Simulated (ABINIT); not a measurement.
# Beyond one shot: CaF2 (Fluorite)

Wanted: G0W0 and self-consistent gaps of CaF2 (Fluorite), with the cost of the cycles.

Method: LDA and many-body steps on it, plane waves, in ABINIT 10.8.3.

## (1) Set-up

Symmetry: Fm-3m, No. 225, cubic system. The conventional cell has a = 5.462 Å, b = 5.462 Å, c = 5.462 Å, α = 90.00°, β = 90.00°, γ = 90.00°. Nearest to Ca lie 8 F at 2.37 Å. F has 4 Ca at 2.37 Å nearest. Farther neighbours and most contacts between anions are not listed.

The cell and positions come from the Crystallography Open Database and are kept as given unless a step says otherwise.

## (2) Empty states on the mesh, 4×4×4 mesh, 42 bands

This step: ABINIT 10.8.3; DFT, LDA, plane waves, norm-conserving pseudopotentials.

The sums over transitions need many empty states on a uniform mesh; this step solves for them.

Contents of run.abi:

```
acell 3*1.0 Angstrom
rprim 
  0.000000000000 2.731000000000 2.731000000000
  2.731000000000 0.000000000000 2.731000000000
  2.731000000000 2.731000000000 -0.000000000000
ntypat 2
znucl 20 9
natom 3
typat 1 2 2
xred 
  0.000000000000 0.000000000000 0.000000000000
  0.250000000000 0.250000000000 0.250000000000
  0.750000000000 0.750000000000 0.750000000000
pp_dirpath "pseudos"
pseudos "Ca.upf, F.upf"
ecut 36
ngkpt 4 4 4
nshiftk 1
shiftk 0 0 0
kptopt 1
chksymbreak 0
iscf -2
irdden 1
istwfk *1
nband 42
nbdbuf 4
tolwfr 1e-09
nstep 60
prtvol 0
indata_prefix "in"
outdata_prefix "out"
tmpdata_prefix "tmp"
```

Command:

```console
> OMP_NUM_THREADS=1 mpirun -n 4 abinit run.abi > log
```

Numbers of over 12 decimals in the logs are rounded to 6 here.

The program printed:

```text
.Version 10.8.3 of ABINIT. v10.8.2 released Aug 2026.

 Symmetries : space group Fm -3 m (#225); Bravais cF (face-center cubic)
[... echo of the input left out ...]
== DATASET  1 ==================================================================
-   mpi_nproc: 4, omp_nthreads: 1 (-1 if OMP is not activated)

--- !DatasetInfo
iteration_state: {dtset: 1, }
dimensions: {natom: 3, nkpt: 8, mband: 42, nsppol: 1, nspinor: 1, nspden: 1, mpw: 2874, }
cutoff_energies: {ecut:  36.0, pawecutdg:  -1.0, }
[...]
0.95356    0.95356    0.95356    1.02255    1.02255    1.02255    1.24435    1.32130
   1.32130    1.32130    1.44455    1.44455    1.44455    1.48506    1.48506    1.56292
   1.72289    1.72586
 prteigrs : prtvol=0 or 1, do not print more k-points.

== END DATASET(S) ==============================================================
================================================================================

 -outvars: echo values of variables after computation  --------
            nband          42
             nkpt           8
          spgroup         225
 [... the other variables as echoed above ...]

 Calculation completed.
```

It took 5.1 s on 4 MPI ranks of Arm Neoverse V2, shared host; peak memory 0.28 GiB; 20 s of CPU time.

Numbers from this step:

* gap: 6.948 eV
* k of the valence top: 0.5, 0.5, 0
* k of the conduction bottom: 0, 0, 0
* least direct gap: 7.206 eV
* k points computed: 8
* lowest point of the top converged band, above the valence top: 38.65 eV

On this mesh the gap is 6.948 eV.

The density comes from a self-consistent run that is not shown.

## (3) Screening, 4×4×4 mesh, 38 bands, screening to 106.1 eV

The RPA dielectric matrix is built and inverted for each q.

This step: RPA screening on LDA, plane waves, norm-conserving pseudopotentials.

Edit run.abi of step 2 so:

```diff
@@ -21,10 +21,11 @@
 chksymbreak 0
-iscf -2
-irdden 1
 istwfk *1
-nband 42
-nbdbuf 4
-tolwfr 1e-09
-nstep 60
-prtvol 0
+occopt 1
+irdwfk 1
+optdriver 3
+nband 38
+ecuteps 3.9
+inclvkb 2
+awtr 1
+symchi 1
 indata_prefix "in"
```

The program printed:

```text
.Version 10.8.3 of ABINIT. v10.8.2 released Aug 2026.

 Symmetries : space group Fm -3 m (#225); Bravais cF (face-center cubic)
[... echo of the input left out ...]
== DATASET  1 ==================================================================
-   mpi_nproc: 4, omp_nthreads: 1 (-1 if OMP is not activated)

--- !DatasetInfo
iteration_state: {dtset: 1, }
dimensions: {natom: 3, nkpt: 8, mband: 38, nsppol: 1, nspinor: 1, nspden: 1, mpw: 2874, }
cutoff_energies: {ecut:  36.0, pawecutdg:  -1.0, }
electrons: {nelect:   2.40000000E+01, charge:   0.00000000E+00, occopt:   1.00000000E+00, tsmear:   1.00000000E-02, }

 SCREENING: Calculation of the susceptibility and dielectric matrices

 Based on a program developped by R.W. Godby, V. Olevano, G. Onida, and L. Reining.
 Incorporated in ABINIT by V. Olevano, G.-M. Rignanese, and M. Torrent.
.Using double precision arithmetic ; gwpc =  8

[... cell and pseudopotentials left out ...]
--------------------------------------------------------------------------------

 ==== K-mesh for the wavefunctions ====
 Number of points in the irreducible wedge :     8
[... list of points left out ...]
 Together with 48 symmetry operations and time-reversal symmetry
 yields    64 points in the full Brillouin Zone.

 ==== Q-mesh for the screening function ====
 Number of points in the irreducible wedge :     8
[... list of points left out ...]
 Together with 48 symmetry operations and time-reversal symmetry
 yields    64 points in the full Brillouin Zone.

 setmesh: FFT mesh size selected  =    25x   25x   25
          total number of points  =        15625

 vcoul_init : cutoff-mode = AUXILIARY_FUNCTION
 q-points for optical limit:   1
     1)      0.000010    0.000020    0.000030

- screening: taking advantage of time-reversal symmetry
- Maximum band index for partially occupied states nbvw = 12
- Remaining bands to be divided among processors   nbcw = 26
- Number of bands treated by each node ~6

 Number of electrons calculated from density =   24.0000; Expected =   24.0000
 average of density, n =  0.087301
 r_s =    1.3984
 omega_plasma =   28.5013 [eV]

 calculating chi0 at frequencies [eV] :
  1    0.000000E+00    0.000000E+00
  2    0.000000E+00    2.850135E+01

--------------------------------------------------------------------------------
  q-point number  1        q = ( 0.000000, 0.000000, 0.000000) [r.l.u.]
--------------------------------------------------------------------------------
[... chi0 elements left out ...]
 For q-point:  0.000010 0.000020 0.000030
  dielectric constant =   2.2188
  dielectric constant without local fields =   2.3773

  Average fulfillment of the sum rule on Im[epsilon] for q-point    1 :     30.26  [%]
[... wings left out ...]
  q-point number  2        q = ( 0.250000, 0.000000, 0.000000) [r.l.u.]
--------------------------------------------------------------------------------
[... chi0 elements left out ...]
  Average fulfillment of the sum rule on Im[epsilon] for q-point    2 :     47.45  [%]

 [... 6 further q-points ...]
```

Run time: 4.9 s. Hardware: 4 MPI ranks; peak memory 0.51 GiB.

This step gave:

```yaml
eps_infinity_with_local_fields_on_this_mesh_along_the_program_s_q_direction: 2.219
the_same_without_local_fields: 2.377
plasma_frequency: 28.50 eV
plane_waves_in_the_screening_matrix: 113
```

Local fields lower ε∞ by 7 %. On a Γ-centred mesh this coarse the value itself is usually too large, while a short band sum pulls it down.

## (4) G0W0

The self-energy is evaluated for the states that the input lists, and the levels follow from it, in one-shot runs by the linearised quasiparticle equation.

This step: G0W0 on LDA, plane waves, norm-conserving pseudopotentials.

Edit run.abi of step 3 so:

```diff
@@ -24,8 +24,17 @@
 irdwfk 1
-optdriver 3
+optdriver 4
 nband 38
+gwcalctyp 0
+ecutsigx 36
+symsigma 1
+nkptgw 2
+kptgw 
+  0.5000000000 0.5000000000 0.0000000000
+  0.0000000000 0.0000000000 0.0000000000
+bdgw 
+  10 14
+  10 15
 ecuteps 3.9
-inclvkb 2
-awtr 1
-symchi 1
+irdscr 1
+ppmodel 1
 indata_prefix "in"
```

The program printed:

```text
.Version 10.8.3 of ABINIT. v10.8.2 released Aug 2026.

 Symmetries : space group Fm -3 m (#225); Bravais cF (face-center cubic)
[... echo of the input left out ...]
== DATASET  1 ==================================================================
-   mpi_nproc: 4, omp_nthreads: 1 (-1 if OMP is not activated)

--- !DatasetInfo
iteration_state: {dtset: 1, }
dimensions: {natom: 3, nkpt: 8, mband: 38, nsppol: 1, nspinor: 1, nspden: 1, mpw: 2874, }
cutoff_energies: {ecut:  36.0, pawecutdg:  -1.0, }
electrons: {nelect:   2.40000000E+01, charge:   0.00000000E+00, occopt:   1.00000000E+00, tsmear:   1.00000000E-02, }

 SIGMA: Calculation of the GW corrections

 Based on a program developped by R.W. Godby, V. Olevano, G. Onida, and L. Reining.
 Incorporated in ABINIT by V. Olevano, G.-M. Rignanese, and M. Torrent.
.Using double precision arithmetic ; gwpc =  8

[... cell and pseudopotentials left out ...]
--------------------------------------------------------------------------------

 ==== K-mesh for the wavefunctions ====
 Number of points in the irreducible wedge :     8
[... list of points left out ...]
 Together with 48 symmetry operations and time-reversal symmetry
 yields    64 points in the full Brillouin Zone.

 ==== Q-mesh for screening function ====
 Number of points in the irreducible wedge :     8
[... list of points left out ...]
 Together with 48 symmetry operations and time-reversal symmetry
 yields    64 points in the full Brillouin Zone.

 vcoul_init : cutoff-mode = AUXILIARY_FUNCTION
 q-points for optical limit:   1
     1)      0.000010    0.000020    0.000030
 setmesh: FFT mesh size selected  =    40x   40x   40
          total number of points  =        64000

 Number of electrons calculated from density =   24.0000; Expected =   24.0000
 average of density, n =  0.087301
 r_s =    1.3984
 omega_plasma =   28.5013 [eV]

 === KS Band Gaps ===
  >>>> For spin  1
   Minimum direct gap =   7.2058 [eV], located at k-point      :   0.0000  0.0000  0.0000
   Fundamental gap    =   6.9483 [eV], Top of valence bands at :   0.5000  0.5000  0.0000
                                       Bottom of conduction at :   0.0000  0.0000  0.0000
 SIGMA fundamental parameters:
 PLASMON POLE MODEL  1
 number of plane-waves for SigmaX                 2741
 number of plane-waves for SigmaC and W            113
 number of plane-waves for wavefunctions          2741
 number of bands                                    38
 number of independent spin polarizations            1
 number of spinorial components                      1
 number of k-points in IBZ                           8
 number of q-points in IBZ                           8
 number of symmetry operations                      48
 number of k-points in BZ                           64
 number of q-points in BZ                           64
 number of frequencies for dSigma/dE                 9
 frequency step for dSigma/dE [eV]                0.25
 number of omega for Sigma on real axis              0
 max omega for Sigma on real axis  [eV]           0.00
 zcut for avoiding poles [eV]                     0.10

 EPSILON^-1 parameters (SCR file):
 dimension of the eps^-1 matrix on file            113
 dimension of the eps^-1 matrix used               113
 number of plane-waves for wavefunctions          2741
 number of bands                                    38
 number of q-points in IBZ                           8
 number of frequencies                               2
 number of real frequencies                          1
 number of imag frequencies                          1

 matrix elements of self-energy operator (all in [eV])

 Perturbative Calculation

--- !SelfEnergy_ee
iteration_state: {dtset: 1, }
kpoint     : [   0.500,    0.500,    0.000, ]
spin       : 1
KS_gap     :    7.900
QP_gap     :   12.825
Delta_QP_KS:    4.925
data: !SigmaeeData |
     Band     E0 <VxcDFT>   SigX SigC(E0)      Z dSigC/dE  Sig(E)    E-E0       E
       10   0.379 -22.250 -29.925   5.316   0.812  -0.232 -24.165  -1.915  -1.536
       11   0.379 -22.250 -29.925   5.316   0.812  -0.232 -24.165  -1.915  -1.536
       12   0.748 -22.832 -30.578   5.402   0.812  -0.231 -24.736  -1.903  -1.156
       13   8.648 -13.450  -7.309  -2.691   0.876  -0.142 -10.428   3.022  11.670
       14  10.204 -15.967  -8.353  -3.112   0.873  -0.145 -12.036   3.930  14.134

--- !SelfEnergy_ee
iteration_state: {dtset: 1, }
kpoint     : [   0.000,    0.000,    0.000, ]
spin       : 1
KS_gap     :    7.206
QP_gap     :   11.042
Delta_QP_KS:    3.836
data: !SigmaeeData |
     Band     E0 <VxcDFT>   SigX SigC(E0)      Z dSigC/dE  Sig(E)    E-E0       E
       10   0.490 -22.410 -30.152   5.338   0.812  -0.231 -24.362  -1.952  -1.462
       11   0.490 -22.410 -30.152   5.338   0.812  -0.231 -24.362  -1.952  -1.462
       12   0.490 -22.410 -30.152   5.338   0.812  -0.231 -24.362  -1.952  -1.462
       13   7.696 -10.137  -5.238  -2.782   0.890  -0.123  -8.253   1.884   9.581
       14   9.815 -14.791  -7.132  -3.184   0.874  -0.144 -10.879   3.913  13.727
       15   9.815 -14.791  -7.132  -3.184   0.874  -0.144 -10.879   3.913  13.727

== END DATASET(S) ==============================================================
================================================================================

 -outvars: echo values of variables after computation  --------
           etotal      0.0000000000E+00
            nband          38
             nkpt           8
          spgroup         225
 [... the other variables as echoed above ...]

 Calculation completed.
```

Run time: 2.9 s. Hardware: 4 MPI ranks; peak memory 0.16 GiB; 11 s of CPU time.

This step gave:

```
G0W0 gap on the points computed              : 10.74 eV
starting gap on the mesh                     : 6.948 eV
k of the valence top                         : 0.5, 0.5, 0
k of the conduction bottom                   : 0, 0, 0
Z at the valence top                         : 0.812
Z at the conduction bottom                   : 0.89
least direct G0W0 gap on the computed points : 11.04 eV
```

The gap on the mesh goes from 6.95 eV to 10.74 eV, a correction of +3.79 eV.

## (5) evGW0, cycle 1

This step: evGW0 on LDA, plane waves, norm-conserving pseudopotentials.

Edit run.abi of step 4 so:

```diff
@@ -26,12 +26,24 @@
 nband 38
-gwcalctyp 0
+gwcalctyp 10
 ecutsigx 36
 symsigma 1
-nkptgw 2
+nkptgw 8
 kptgw 
+  0.0000000000 0.0000000000 0.0000000000
+  0.2500000000 0.0000000000 0.0000000000
+  0.5000000000 0.0000000000 0.0000000000
+  0.2500000000 0.2500000000 0.0000000000
+  0.5000000000 0.2500000000 0.0000000000
+  -0.2500000000 0.2500000000 0.0000000000
   0.5000000000 0.5000000000 0.0000000000
-  0.0000000000 0.0000000000 0.0000000000
+  -0.2500000000 0.5000000000 0.2500000000
 bdgw 
-  10 14
-  10 15
+  7 18
+  7 18
+  7 18
+  7 18
+  7 18
+  7 18
+  7 18
+  7 18
 ecuteps 3.9
```

The program printed:

```text
.Version 10.8.3 of ABINIT. v10.8.2 released Aug 2026.

 Symmetries : space group Fm -3 m (#225); Bravais cF (face-center cubic)
[... echo of the input left out ...]
== DATASET  1 ==================================================================
-   mpi_nproc: 4, omp_nthreads: 1 (-1 if OMP is not activated)

--- !DatasetInfo
iteration_state: {dtset: 1, }
dimensions: {natom: 3, nkpt: 8, mband: 38, nsppol: 1, nspinor: 1, nspden: 1, mpw: 2874, }
cutoff_energies: {ecut:  36.0, pawecutdg:  -1.0, }
electrons: {nelect:   2.40000000E+01, charge:   0.00000000E+00, occopt:   1.00000000E+00, tsmear:   1.00000000E-02, }

 SIGMA: Calculation of the GW corrections

 Based on a program developped by R.W. Godby, V. Olevano, G. Onida, and L. Reining.
 Incorporated in ABINIT by V. Olevano, G.-M. Rignanese, and M. Torrent.
.Using double precision arithmetic ; gwpc =  8

[... cell and pseudopotentials left out ...]
--------------------------------------------------------------------------------

 ==== K-mesh for the wavefunctions ====
 Number of points in the irreducible wedge :     8
[... list of points left out ...]
 Together with 48 symmetry operations and time-reversal symmetry
 yields    64 points in the full Brillouin Zone.

 ==== Q-mesh for screening function ====
 Number of points in the irreducible wedge :     8
[... list of points left out ...]
 Together with 48 symmetry operations and time-reversal symmetry
 yields    64 points in the full Brillouin Zone.

 vcoul_init : cutoff-mode = AUXILIARY_FUNCTION
 q-points for optical limit:   1
     1)      0.000010    0.000020    0.000030
 setmesh: FFT mesh size selected  =    40x   40x   40
          total number of points  =        64000

 Number of electrons calculated from density =   24.0000; Expected =   24.0000
[...]
spin       : 1
KS_gap     :    7.900
QP_gap     :   12.825
Delta_QP_KS:    4.925
data: !SigmaeeData |
     Band     E_DFT   <VxcDFT>   E(N-1)  <Hhartree>   SigX  SigC[E(N-1)]    Z     dSigC/dE  Sig[E(N)]  DeltaE  E(N)_pert E(N)_diago
[...]
--- !SelfEnergy_ee
iteration_state: {dtset: 1, }
kpoint     : [  -0.250,    0.500,    0.250, ]
spin       : 1
KS_gap     :    8.325
QP_gap     :   13.335
Delta_QP_KS:    5.010
data: !SigmaeeData |
     Band     E_DFT   <VxcDFT>   E(N-1)  <Hhartree>   SigX  SigC[E(N-1)]    Z     dSigC/dE  Sig[E(N)]  DeltaE  E(N)_pert E(N)_diago
[...]
17    11.621   -17.686    11.621    29.307    -9.362    -3.215     0.864    -0.158   -13.274     4.412    16.033    16.730
       18    14.951   -12.939    14.951    27.891    -5.775    -3.350     0.863    -0.158    -9.646     3.293    18.244    18.765

 New Fermi energy :        1.509803E-01 Ha ,    4.108385E+00 eV

 === QP Band Gaps ===
  >>>> For spin  1
   Minimum direct gap =  11.7263 [eV], located at k-point      :   0.0000  0.0000  0.0000
   Fundamental gap    =  11.4089 [eV], Top of valence bands at :   0.5000  0.5000  0.0000
                                       Bottom of conduction at :   0.0000  0.0000  0.0000

 writing QP data on file : out_QPS

 Convergence of QP corrections
 >>>>> For spin  1 <<<<<
.  kptgw no:  1; Maximum DeltaE = (  -1.952  -0.000) for band index: 10
.  kptgw no:  2; Maximum DeltaE = (  -1.983   0.000) for band index: 11
.  kptgw no:  3; Maximum DeltaE = (  -2.047   0.000) for band index: 12
[...]
.  kptgw no:  7; Maximum DeltaE = (  -1.915  -0.000) for band index: 11
.  kptgw no:  8; Maximum DeltaE = (  -1.899  -0.000) for band index: 11

== END DATASET(S) ==============================================================
================================================================================

 -outvars: echo values of variables after computation  --------
           etotal      0.0000000000E+00
            nband          38
             nkpt           8
          spgroup         225
 [... the other variables as echoed above ...]

 Calculation completed.
```

Wall time 17 s (4 MPI ranks); peak memory 0.96 GiB; 70 s of CPU time.

This step gave:

| Item | Value |
| --- | --- |
| quasiparticle gap on the mesh | 11.41 eV |
| gap of the density functional on the mesh | 6.948 eV |
| k of the valence top | 0.5, 0.5, 0 |
| k of the conduction bottom | 0, 0, 0 |
| Z at the valence top | 0.812 |
| Z at the conduction bottom | 0.89 |
| least direct quasiparticle gap on the computed points | 11.73 eV |

Against G0W0 in ABINIT (4×4×4 mesh, 38 bands, screening to 106.1 eV, Godby-Needs plasmon pole), the gap moves by +0.672 eV. This first cycle still uses the starting levels; it takes the full correction, at all points of the mesh, and its linearised value is 10.737 eV.

## (6) evGW0, cycle 2

The corrected levels of the last cycle go back in.

Edit run.abi of step 5 so:

```diff
@@ -51,2 +51,3 @@
 ppmodel 1
+irdqps 1
 indata_prefix "in"
```

The program printed:

```text
.Version 10.8.3 of ABINIT. v10.8.2 released Aug 2026.

 Symmetries : space group Fm -3 m (#225); Bravais cF (face-center cubic)
[... echo of the input left out ...]
== DATASET  1 ==================================================================
-   mpi_nproc: 4, omp_nthreads: 1 (-1 if OMP is not activated)

--- !DatasetInfo
iteration_state: {dtset: 1, }
dimensions: {natom: 3, nkpt: 8, mband: 38, nsppol: 1, nspinor: 1, nspden: 1, mpw: 2874, }
cutoff_energies: {ecut:  36.0, pawecutdg:  -1.0, }
[...]
.  kptgw no:  3; Maximum DeltaE = (   0.063   0.000) for band index: 11
[...]
.  kptgw no:  7; Maximum DeltaE = (   0.084   0.000) for band index:  9
.  kptgw no:  8; Maximum DeltaE = (   0.041   0.000) for band index: 12

== END DATASET(S) ==============================================================
================================================================================

 -outvars: echo values of variables after computation  --------
           etotal      0.0000000000E+00
            nband          38
             nkpt           8
          spgroup         225
 [... the other variables as echoed above ...]

 Calculation completed.
```

Wall time 18 s (4 MPI ranks); peak memory 0.96 GiB; 72 s of CPU time.

This step gave:

```
quasiparticle gap on the mesh                         : 11.33 eV
gap of the density functional on the mesh             : 6.948 eV
k of the valence top                                  : 0.5, 0.5, 0
k of the conduction bottom                            : 0, 0, 0
least direct quasiparticle gap on the computed points : 11.64 eV
```

Against the cycle before, the gap moves by −0.075 eV.

(Part 1 of 3 ends here.)

[Paths, hosts, dates, memory and timing lines, banners, echoed tables and standing remarks are left out of the program output.]

[Logs are printed without paths, hosts, clocks, repeated set-up lines and the standing remarks that a program may print on its own settings, such as how far it seeks lower states.]

[Runs of the session that timed out or met a known fault of the program may be left out.]

[Hosts, paths, dates, database ids (printed as entryN), source tags and the programs' standing remarks are cut or masked in the printed files.]

[G0W0 gaps are taken among the corrected bands and points alone; a level outside them can change the order at an edge.]

[Where the unnamed code stands beside ABINIT at settings called matched, ABINIT's density can come from a denser mesh and the files from another edition; pairs whose starting gaps differed by over 0.03 eV were left out, so agreement reads better than it is.]
